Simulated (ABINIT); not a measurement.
## ZrSe2 (P-3m1): a self-consistent loop beyond G0W0, cycle by cycle

How far does self-consistency move the gap of ZrSe2 (P-3m1)?

Program: ABINIT 10.8.3. Level of theory: PBE and many-body steps on it, plane waves. Results are calculated unless marked as measured.

**What was measured.**

- Gap 1.2 eV: fundamental indirect gap, quoted from earlier experiment; bulk crystal (quoted in “Stress-Tuned Optical Transitions in Layered 1T-MX2 (M= Hf, Zr, Sn; X= S, Se) Crystals”, 2022, arxiv:2210.12074).

### 1. The starting structure

It takes space group P-3m1 (No. 164, trigonal). Conventional cell: a = 3.766 Å, b = 3.766 Å, c = 6.150 Å, α = 90.00°, β = 90.00°, γ = 120.00°. Nearest to Zr lie 6 Se at 2.69 Å. Nearest to Se lie 3 Zr at 2.69 Å. Farther neighbours and most contacts between anions are not listed.

 The runs that relaxed it are not among those shown.

### 2. Empty states on the mesh, 3×3×2 mesh, 249 bands

This step: ABINIT 10.8.3; DFT, PBE, plane waves, norm-conserving pseudopotentials.

The sums over transitions need many empty states on a uniform mesh; this step solves for them.

run.abi

```
acell 3*1.0 Angstrom
rprim 
  3.765999999623 0.000000000087 0.000000000000
  -1.882999999887 3.261451670282 0.000000000000
  0.000000000000 0.000000000000 6.150000000000
ntypat 2
znucl 40 34
natom 3
typat 1 2 2
xred 
  -0.000000000000 -0.000000000000 0.000000000000
  0.666666666667 0.333333333333 0.741954167904
  0.333333333333 0.666666666667 0.258045832096
pp_dirpath "pseudos"
pseudos "Zr.upf, Se.upf"
ecut 48
ngkpt 3 3 2
nshiftk 1
shiftk 0 0 0
kptopt 1
chksymbreak 0
iscf -2
irdden 1
istwfk *1
nband 249
nbdbuf 22
tolwfr 1e-09
nstep 60
prtvol 0
indata_prefix "in"
outdata_prefix "out"
tmpdata_prefix "tmp"
```

Run with:

```
$ OMP_NUM_THREADS=1 mpirun -n 8 abinit run.abi > log
```

Numbers of over 12 decimals in the logs are rounded to 6 here.

Log:

```text
.Version 10.8.3 of ABINIT. v10.8.2 released Aug 2026.

 Symmetries : space group P-3 m 1 (#164); Bravais hP (primitive hexag.)
[... echo of the input left out ...]
== DATASET  1 ==================================================================
-   mpi_nproc: 8, omp_nthreads: 1 (-1 if OMP is not activated)
-    --> not optimal distribution: autoparal keyword recommended in input file <--

--- !DatasetInfo
iteration_state: {dtset: 1, }
dimensions: {natom: 3, nkpt: 6, mband: 249, nsppol: 1, nspinor: 1, nspden: 1, mpw: 8104, }
cutoff_energies: {ecut:  48.0, pawecutdg:  -1.0, }
[...]
3.97302    3.97529    3.97529    3.97886    3.99447    4.00656    4.00656    4.04844
   4.04846    4.05569    4.05860    4.05878    4.06876    4.07624    4.08446    4.08491
   4.08672
 prteigrs : prtvol=0 or 1, do not print more k-points.

== END DATASET(S) ==============================================================
================================================================================

 -outvars: echo values of variables after computation  --------
            nband         249
             nkpt           6
          spgroup         164
 [... the other variables as echoed above ...]

 Calculation completed.
```

The job ended after 3.8 min (8 MPI ranks of Arm Neoverse N1, shared host; peak memory 0.92 GiB).

This step gave:

| Property | Result |
| --- | --- |
| gap | 0.4748 eV |
| k of the valence top | 0, 0, 0 |
| k of the conduction bottom | 0.3333, 0, 0.5 |
| least direct gap | 1.023 eV |
| k points computed | 6 |
| lowest point of the top converged band, above the valence top | 98.1972 eV |

On this mesh the gap is 0.475 eV.

The density comes from a self-consistent run that is not shown.

### 3. Screening, 3×3×2 mesh, 227 bands, screening to 163.3 eV

The RPA dielectric matrix is built and inverted for each q.

This step: RPA screening on PBE, plane waves, norm-conserving pseudopotentials.

run.abi: that of step 2 with these lines changed.

```diff
@@ -21,10 +21,11 @@
 chksymbreak 0
-iscf -2
-irdden 1
 istwfk *1
-nband 249
-nbdbuf 22
-tolwfr 1e-09
-nstep 60
-prtvol 0
+occopt 1
+irdwfk 1
+optdriver 3
+nband 227
+ecuteps 6
+inclvkb 2
+awtr 1
+symchi 1
 indata_prefix "in"
```

Log:

```text
.Version 10.8.3 of ABINIT. v10.8.2 released Aug 2026.

 Symmetries : space group P-3 m 1 (#164); Bravais hP (primitive hexag.)
[... echo of the input left out ...]
== DATASET  1 ==================================================================
-   mpi_nproc: 8, omp_nthreads: 1 (-1 if OMP is not activated)

--- !DatasetInfo
iteration_state: {dtset: 1, }
dimensions: {natom: 3, nkpt: 6, mband: 227, nsppol: 1, nspinor: 1, nspden: 1, mpw: 8104, }
cutoff_energies: {ecut:  48.0, pawecutdg:  -1.0, }
electrons: {nelect:   6.00000000E+01, charge:   0.00000000E+00, occopt:   1.00000000E+00, tsmear:   1.00000000E-02, }

 SCREENING: Calculation of the susceptibility and dielectric matrices

 Based on a program developped by R.W. Godby, V. Olevano, G. Onida, and L. Reining.
 Incorporated in ABINIT by V. Olevano, G.-M. Rignanese, and M. Torrent.
.Using double precision arithmetic ; gwpc =  8

[... cell and pseudopotentials left out ...]
--------------------------------------------------------------------------------

 ==== K-mesh for the wavefunctions ====
 Number of points in the irreducible wedge :     6
[... list of points left out ...]
 Together with 12 symmetry operations and time-reversal symmetry
 yields    18 points in the full Brillouin Zone.

 ==== Q-mesh for the screening function ====
 Number of points in the irreducible wedge :     6
[... list of points left out ...]
 Together with 12 symmetry operations and time-reversal symmetry
 yields    18 points in the full Brillouin Zone.

 setmesh: FFT mesh size selected  =    25x   25x   50
          total number of points  =        31250

 vcoul_init : cutoff-mode = AUXILIARY_FUNCTION
 q-points for optical limit:   1
     1)      0.000010    0.000020    0.000030

- screening: taking advantage of time-reversal symmetry
- Maximum band index for partially occupied states nbvw = 30
- Remaining bands to be divided among processors   nbcw = 197
- Number of bands treated by each node ~24

 Number of electrons calculated from density =   60.0000; Expected =   60.0000
 average of density, n =  0.117703
 r_s =    1.2658
 omega_plasma =   33.0940 [eV]

 calculating chi0 at frequencies [eV] :
  1    0.000000E+00    0.000000E+00
  2    0.000000E+00    3.309404E+01

--------------------------------------------------------------------------------
  q-point number  1        q = ( 0.000000, 0.000000, 0.000000) [r.l.u.]
--------------------------------------------------------------------------------
[... chi0 elements left out ...]
 For q-point:  0.000010 0.000020 0.000030
  dielectric constant =  33.2271
  dielectric constant without local fields =  38.3943

  Average fulfillment of the sum rule on Im[epsilon] for q-point    1 :     50.93  [%]
[... wings left out ...]
  q-point number  2        q = ( 0.333333, 0.000000, 0.000000) [r.l.u.]
--------------------------------------------------------------------------------
[... chi0 elements left out ...]
  Average fulfillment of the sum rule on Im[epsilon] for q-point    2 :     52.95  [%]

 [... 4 further q-points ...]
```

It took 2.9 min on 8 MPI ranks; peak memory 2.4 GiB; 22 min of CPU time.

Numbers from this step:

```
ε∞ with local fields, on this mesh, along the program's q direction : 33.23
the same without local fields                                       : 38.39
plasma frequency                                                    : 33.09 eV
plane waves in the screening matrix                                 : 373
```

Local fields lower ε∞ by 13 %. On a Γ-centred mesh this coarse the value itself is usually too large, while a short band sum pulls it down.

### 4. G0W0

The self-energy is evaluated for the states that the input lists, and the levels follow from it, in one-shot runs by the linearised quasiparticle equation.

This step: G0W0 on PBE, plane waves, norm-conserving pseudopotentials.

run.abi: that of step 3 with these lines changed.

```diff
@@ -24,8 +24,17 @@
 irdwfk 1
-optdriver 3
+optdriver 4
 nband 227
+gwcalctyp 0
+ecutsigx 48
+symsigma 1
+nkptgw 2
+kptgw 
+  0.0000000000 0.0000000000 0.0000000000
+  0.3333333333 0.0000000000 0.5000000000
+bdgw 
+  28 32
+  29 32
 ecuteps 6
-inclvkb 2
-awtr 1
-symchi 1
+irdscr 1
+ppmodel 1
 indata_prefix "in"
```

Log:

```text
.Version 10.8.3 of ABINIT. v10.8.2 released Aug 2026.

 Symmetries : space group P-3 m 1 (#164); Bravais hP (primitive hexag.)
[... echo of the input left out ...]
== DATASET  1 ==================================================================
-   mpi_nproc: 8, omp_nthreads: 1 (-1 if OMP is not activated)

--- !DatasetInfo
iteration_state: {dtset: 1, }
dimensions: {natom: 3, nkpt: 6, mband: 227, nsppol: 1, nspinor: 1, nspden: 1, mpw: 8104, }
cutoff_energies: {ecut:  48.0, pawecutdg:  -1.0, }
electrons: {nelect:   6.00000000E+01, charge:   0.00000000E+00, occopt:   1.00000000E+00, tsmear:   1.00000000E-02, }

 SIGMA: Calculation of the GW corrections

 Based on a program developped by R.W. Godby, V. Olevano, G. Onida, and L. Reining.
 Incorporated in ABINIT by V. Olevano, G.-M. Rignanese, and M. Torrent.
.Using double precision arithmetic ; gwpc =  8

[... cell and pseudopotentials left out ...]
--------------------------------------------------------------------------------

 ==== K-mesh for the wavefunctions ====
 Number of points in the irreducible wedge :     6
[... list of points left out ...]
 Together with 12 symmetry operations and time-reversal symmetry
 yields    18 points in the full Brillouin Zone.

 ==== Q-mesh for screening function ====
 Number of points in the irreducible wedge :     6
[... list of points left out ...]
 Together with 12 symmetry operations and time-reversal symmetry
 yields    18 points in the full Brillouin Zone.

 vcoul_init : cutoff-mode = AUXILIARY_FUNCTION
 q-points for optical limit:   1
     1)      0.000010    0.000020    0.000030
 setmesh: FFT mesh size selected  =    40x   40x   75
          total number of points  =       120000

 Number of electrons calculated from density =   60.0000; Expected =   60.0000
 average of density, n =  0.117703
 r_s =    1.2658
 omega_plasma =   33.0940 [eV]

 === KS Band Gaps ===
  >>>> For spin  1
   Minimum direct gap =   1.0233 [eV], located at k-point      :   0.0000  0.0000  0.0000
   Fundamental gap    =   0.4749 [eV], Top of valence bands at :   0.0000  0.0000  0.0000
                                       Bottom of conduction at :   0.3333  0.0000  0.5000
 SIGMA fundamental parameters:
 PLASMON POLE MODEL  1
 number of plane-waves for SigmaX                 8101
 number of plane-waves for SigmaC and W            373
 number of plane-waves for wavefunctions          8101
 number of bands                                   227
 number of independent spin polarizations            1
 number of spinorial components                      1
 number of k-points in IBZ                           6
 number of q-points in IBZ                           6
 number of symmetry operations                      12
 number of k-points in BZ                           18
 number of q-points in BZ                           18
 number of frequencies for dSigma/dE                 9
 frequency step for dSigma/dE [eV]                0.25
 number of omega for Sigma on real axis              0
 max omega for Sigma on real axis  [eV]           0.00
 zcut for avoiding poles [eV]                     0.10

 EPSILON^-1 parameters (SCR file):
 dimension of the eps^-1 matrix on file            373
 dimension of the eps^-1 matrix used               373
 number of plane-waves for wavefunctions          8101
 number of bands                                   227
 number of q-points in IBZ                           6
 number of frequencies                               2
 number of real frequencies                          1
 number of imag frequencies                          1

 matrix elements of self-energy operator (all in [eV])

 Perturbative Calculation

--- !SelfEnergy_ee
iteration_state: {dtset: 1, }
kpoint     : [   0.000,    0.000,    0.000, ]
spin       : 1
KS_gap     :    1.023
QP_gap     :    1.750
Delta_QP_KS:    0.727
data: !SigmaeeData |
     Band     E0 <VxcDFT>   SigX SigC(E0)      Z dSigC/dE  Sig(E)    E-E0       E
       28   6.240 -14.863 -16.832   1.573   0.791  -0.263 -15.176  -0.313   5.926
       29   6.240 -14.863 -16.832   1.573   0.791  -0.263 -15.176  -0.313   5.926
       30   6.273 -14.739 -16.460   1.392   0.792  -0.263 -14.999  -0.260   6.013
       31   7.296 -13.994  -8.255  -5.143   0.785  -0.273 -13.526   0.467   7.763
       32   7.296 -13.994  -8.255  -5.143   0.785  -0.273 -13.526   0.467   7.763

--- !SelfEnergy_ee
iteration_state: {dtset: 1, }
kpoint     : [   0.333,    0.000,    0.500, ]
spin       : 1
KS_gap     :    1.573
QP_gap     :    2.257
Delta_QP_KS:    0.684
data: !SigmaeeData |
     Band     E0 <VxcDFT>   SigX SigC(E0)      Z dSigC/dE  Sig(E)    E-E0       E
       29   5.056 -13.810 -15.995   1.714   0.789  -0.268 -14.181  -0.371   4.685
       30   5.174 -14.126 -16.237   1.637   0.789  -0.268 -14.500  -0.374   4.800
       31   6.748 -13.119  -8.209  -4.518   0.791  -0.263 -12.809   0.309   7.057
       32   8.670 -14.961  -8.756  -5.531   0.777  -0.287 -14.437   0.524   9.194

== END DATASET(S) ==============================================================
================================================================================

 -outvars: echo values of variables after computation  --------
           etotal      0.0000000000E+00
            nband         227
             nkpt           6
          spgroup         164
 [... the other variables as echoed above ...]

 Calculation completed.
```

Elapsed: 38 s, on 8 MPI ranks; peak memory 1.9 GiB.

Numbers from this step:

- G0W0 gap on the points computed: 1.044 eV
- starting gap on the mesh: 0.4748 eV
- k of the valence top: 0, 0, 0
- k of the conduction bottom: 0.3333, 0, 0.5
- Z at the valence top: 0.792
- Z at the conduction bottom: 0.791
- least direct G0W0 gap on the computed points: 1.75 eV

The gap on the mesh goes from 0.47 eV to 1.04 eV, a correction of +0.57 eV.

### 5. evGW0, cycle 1

This step: evGW0 on PBE, plane waves, norm-conserving pseudopotentials.

run.abi: that of step 4 with these lines changed.

```diff
@@ -26,12 +26,20 @@
 nband 227
-gwcalctyp 0
+gwcalctyp 10
 ecutsigx 48
 symsigma 1
-nkptgw 2
+nkptgw 6
 kptgw 
   0.0000000000 0.0000000000 0.0000000000
+  0.3333333333 0.0000000000 0.0000000000
+  0.3333333333 0.3333333333 0.0000000000
+  0.0000000000 0.0000000000 0.5000000000
   0.3333333333 0.0000000000 0.5000000000
+  0.3333333333 0.3333333333 0.5000000000
 bdgw 
-  28 32
-  29 32
+  25 35
+  25 35
+  25 35
+  25 35
+  25 35
+  25 35
 ecuteps 6
```

Log:

```text
.Version 10.8.3 of ABINIT. v10.8.2 released Aug 2026.

 Symmetries : space group P-3 m 1 (#164); Bravais hP (primitive hexag.)
[... echo of the input left out ...]
== DATASET  1 ==================================================================
-   mpi_nproc: 8, omp_nthreads: 1 (-1 if OMP is not activated)

--- !DatasetInfo
iteration_state: {dtset: 1, }
dimensions: {natom: 3, nkpt: 6, mband: 227, nsppol: 1, nspinor: 1, nspden: 1, mpw: 8104, }
cutoff_energies: {ecut:  48.0, pawecutdg:  -1.0, }
electrons: {nelect:   6.00000000E+01, charge:   0.00000000E+00, occopt:   1.00000000E+00, tsmear:   1.00000000E-02, }

 SIGMA: Calculation of the GW corrections

 Based on a program developped by R.W. Godby, V. Olevano, G. Onida, and L. Reining.
 Incorporated in ABINIT by V. Olevano, G.-M. Rignanese, and M. Torrent.
.Using double precision arithmetic ; gwpc =  8

[... cell and pseudopotentials left out ...]
--------------------------------------------------------------------------------

 ==== K-mesh for the wavefunctions ====
 Number of points in the irreducible wedge :     6
[... list of points left out ...]
 Together with 12 symmetry operations and time-reversal symmetry
 yields    18 points in the full Brillouin Zone.

 ==== Q-mesh for screening function ====
 Number of points in the irreducible wedge :     6
[... list of points left out ...]
 Together with 12 symmetry operations and time-reversal symmetry
 yields    18 points in the full Brillouin Zone.

 vcoul_init : cutoff-mode = AUXILIARY_FUNCTION
 q-points for optical limit:   1
     1)      0.000010    0.000020    0.000030
 setmesh: FFT mesh size selected  =    40x   40x   75
          total number of points  =       120000

 Number of electrons calculated from density =   60.0000; Expected =   60.0000
[...]
KS_gap     :    1.573
QP_gap     :    2.257
Delta_QP_KS:    0.684
data: !SigmaeeData |
     Band     E_DFT   <VxcDFT>   E(N-1)  <Hhartree>   SigX  SigC[E(N-1)]    Z     dSigC/dE  Sig[E(N)]  DeltaE  E(N)_pert E(N)_diago
[...]
--- !SelfEnergy_ee
iteration_state: {dtset: 1, }
kpoint     : [   0.333,    0.333,    0.500, ]
spin       : 1
KS_gap     :    3.906
QP_gap     :    4.695
Delta_QP_KS:    0.789
data: !SigmaeeData |
     Band     E_DFT   <VxcDFT>   E(N-1)  <Hhartree>   SigX  SigC[E(N-1)]    Z     dSigC/dE  Sig[E(N)]  DeltaE  E(N)_pert E(N)_diago
[...]
34    11.164   -15.695    11.164    26.858    -9.919    -5.002     0.783    -0.276   -15.088     0.606    11.770    11.938
       35    11.164   -15.695    11.164    26.858    -9.919    -5.002     0.783    -0.276   -15.088     0.606    11.770    11.938

 New Fermi energy :        2.403971E-01 Ha ,    6.541539E+00 eV

 === QP Band Gaps ===
  >>>> For spin  1
   Minimum direct gap =   1.9464 [eV], located at k-point      :   0.0000  0.0000  0.0000
   Fundamental gap    =   1.1939 [eV], Top of valence bands at :   0.0000  0.0000  0.0000
                                       Bottom of conduction at :   0.3333  0.0000  0.5000

 writing QP data on file : out_QPS

 Convergence of QP corrections
 >>>>> For spin  1 <<<<<
.  kptgw no:  1; Maximum DeltaE = (   0.000   0.000) for band index:  1
.  kptgw no:  2; Maximum DeltaE = (   0.000   0.000) for band index: 11
.  kptgw no:  3; Maximum DeltaE = (   0.000   0.000) for band index:  1
.  kptgw no:  4; Maximum DeltaE = (   0.518  -0.000) for band index: 10
.  kptgw no:  5; Maximum DeltaE = (   0.597   0.000) for band index:  2
.  kptgw no:  6; Maximum DeltaE = (   0.432   0.000) for band index: 11

== END DATASET(S) ==============================================================
================================================================================

 -outvars: echo values of variables after computation  --------
           etotal      0.0000000000E+00
            nband         227
             nkpt           6
          spgroup         164
 [... the other variables as echoed above ...]

 Calculation completed.
```

The job ended after 3.9 min (8 MPI ranks; peak memory 3.1 GiB; 30 min of CPU time).

Numbers from this step:

```
quasiparticle gap on the mesh                         : 1.193 eV
gap of the density functional on the mesh             : 0.4748 eV
k of the valence top                                  : 0, 0, 0
k of the conduction bottom                            : 0.3333, 0, 0.5
Z at the valence top                                  : 0.792
Z at the conduction bottom                            : 0.791
least direct quasiparticle gap on the computed points : 1.946 eV
```

Against G0W0 in ABINIT (3×3×2 mesh, 227 bands, screening to 163.3 eV, Godby-Needs plasmon pole), the gap moves by +0.149 eV. This first cycle still uses the starting levels; it takes the full correction, at all points of the mesh, and its linearised value is 1.044 eV.

### 6. evGW0, cycle 2

The corrected levels of the last cycle go back in.

run.abi: that of step 5 with these lines changed.

```diff
@@ -47,2 +47,3 @@
 ppmodel 1
+irdqps 1
 indata_prefix "in"
```

Log:

```text
.Version 10.8.3 of ABINIT. v10.8.2 released Aug 2026.

 Symmetries : space group P-3 m 1 (#164); Bravais hP (primitive hexag.)
[... echo of the input left out ...]
== DATASET  1 ==================================================================
-   mpi_nproc: 8, omp_nthreads: 1 (-1 if OMP is not activated)

--- !DatasetInfo
iteration_state: {dtset: 1, }
dimensions: {natom: 3, nkpt: 6, mband: 227, nsppol: 1, nspinor: 1, nspden: 1, mpw: 8104, }
cutoff_energies: {ecut:  48.0, pawecutdg:  -1.0, }
[...]
.  kptgw no:  4; Maximum DeltaE = (  -0.053  -0.000) for band index: 11
.  kptgw no:  5; Maximum DeltaE = (  -0.058   0.000) for band index: 10
.  kptgw no:  6; Maximum DeltaE = (  -0.047  -0.000) for band index: 10

== END DATASET(S) ==============================================================
================================================================================

 -outvars: echo values of variables after computation  --------
           etotal      0.0000000000E+00
            nband         227
             nkpt           6
          spgroup         164
 [... the other variables as echoed above ...]

 Calculation completed.
```

Run time: 3.9 min. Hardware: 8 MPI ranks; peak memory 3.1 GiB; 30 min of CPU time.

This step gave:

```
quasiparticle gap on the mesh                         : 1.131 eV
gap of the density functional on the mesh             : 0.4748 eV
k of the valence top                                  : 0, 0, 0
k of the conduction bottom                            : 0.3333, 0, 0.5
least direct quasiparticle gap on the computed points : 1.861 eV
```

Against the cycle before, the gap moves by −0.062 eV.

(Continued in part 2 of 3.)

[Paths, hosts, dates, memory and timing lines, banners, echoed tables and standing remarks are left out of the program output.]

[Logs are printed without paths, hosts, clocks, repeated set-up lines and the standing remarks that a program may print on its own settings, such as how far it seeks lower states.]

[Runs of the session that timed out or met a known fault of the program may be left out.]

[Hosts, paths, dates, database ids (printed as entryN), source tags and the programs' standing remarks are cut or masked in the printed files.]

[G0W0 gaps are taken among the corrected bands and points alone; a level outside them can change the order at an edge.]

[Where the unnamed code stands beside ABINIT at settings called matched, ABINIT's density can come from a denser mesh and the files from another edition; pairs whose starting gaps differed by over 0.03 eV were left out, so agreement reads better than it is.]
